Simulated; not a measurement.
# DyRuAsO: which shell does photoemission see at 21.2 and 100 eV? (PBE)

The valence band of DyRuAsO mixes several shells. Work out by hand which one leads the spectrum's area at each photon energy.

Filled states come from the projected DOS of the program (PBE, plane waves); cross sections σ and asymmetry parameters β are those of free atoms in a Dirac–Hartree–Slater calculation. A shell's area is states × σ × angular factor, which is 1 − β·P₂(cos θ)/2 for unpolarised light, with θ = 54.7° from the beam and P₂ = 0.001.

**At 21.2 eV** (states counted from 11.2 eV below the zero; other shells add 0.09 to the products' sum of 99.9):

| shell | filled states a cell | cross section (Mb an electron) | β | angular factor | product | share by hand (%) | share in the simulated spectrum (%) |
| --- | --- | --- | --- | --- | --- | --- | --- |
| Dy 5d | 2.94 | 2.41 | 0.62 | 1.00 | 7.1 | 7 | 7 |
| Dy 4f | 18.55 | 0.144 | 1.69 | 1.00 | 2.66 | 3 | 3 |
| Ru 4d | 14.83 | 3.77 | 0.07 | 1.00 | 55.9 | 56 | 56 |
| As 4p | 6.57 | 1.27 | 1.87 | 1.00 | 8.35 | 8 | 8 |
| O 2p | 9.49 | 2.73 | 0.81 | 1.00 | 25.8 | 26 | 26 |

**At 100 eV** (states counted from 25.1 eV below the zero; other shells add 1.7 to the products' sum of 17.7):

```
shell  filled states a cell  cross section (Mb an electron)     β  angular factor  product  share by hand (%)  share in the simulated spectrum (%)
Dy 5d                  3.71                          0.0154  1.99            1.00    0.057                  0                                    0
Dy 4f                 18.59                           0.684  0.36            1.00     12.7                 72                                   72
Ru 4d                 15.00                          0.0206  0.10            1.00    0.309                  2                                    2
As 4p                  6.64                          0.0214  0.40            1.00    0.142                  1                                    1
 O 2p                  9.66                           0.285  1.50            1.00     2.75                 16                                   16
```

Ru 4d leads at 21.2 eV and Dy 4f at 100 eV. Between the two energies σ of Ru 4d changes by a factor 0.0055 and that of Dy 4f by 4.8, so their ratio moves 872-fold in favour of the second. The simulated spectrum uses the same rule on the energy-resolved DOS, so the two share columns agree within a few points.

Only crystals where the two columns agree within 4 points and the lead is clear are worked in this form. Free-atom cross sections ignore the solid's final states, no escape depth or background enters, and the count of states a shell hangs on the projection.

The run (SCF, bands and DOS, PBE, spin-polarised, DyAsRuO, 8 atoms, k-mesh 6×6×4, cutoff 420 eV, dense mesh 10×10×6) took 10 min on 4 threads of Arm Neoverse N1, shared host.

[Logs are printed without paths, hosts, clocks, repeated set-up lines and the standing remarks that a program may print on its own settings, such as how far it seeks lower states.]
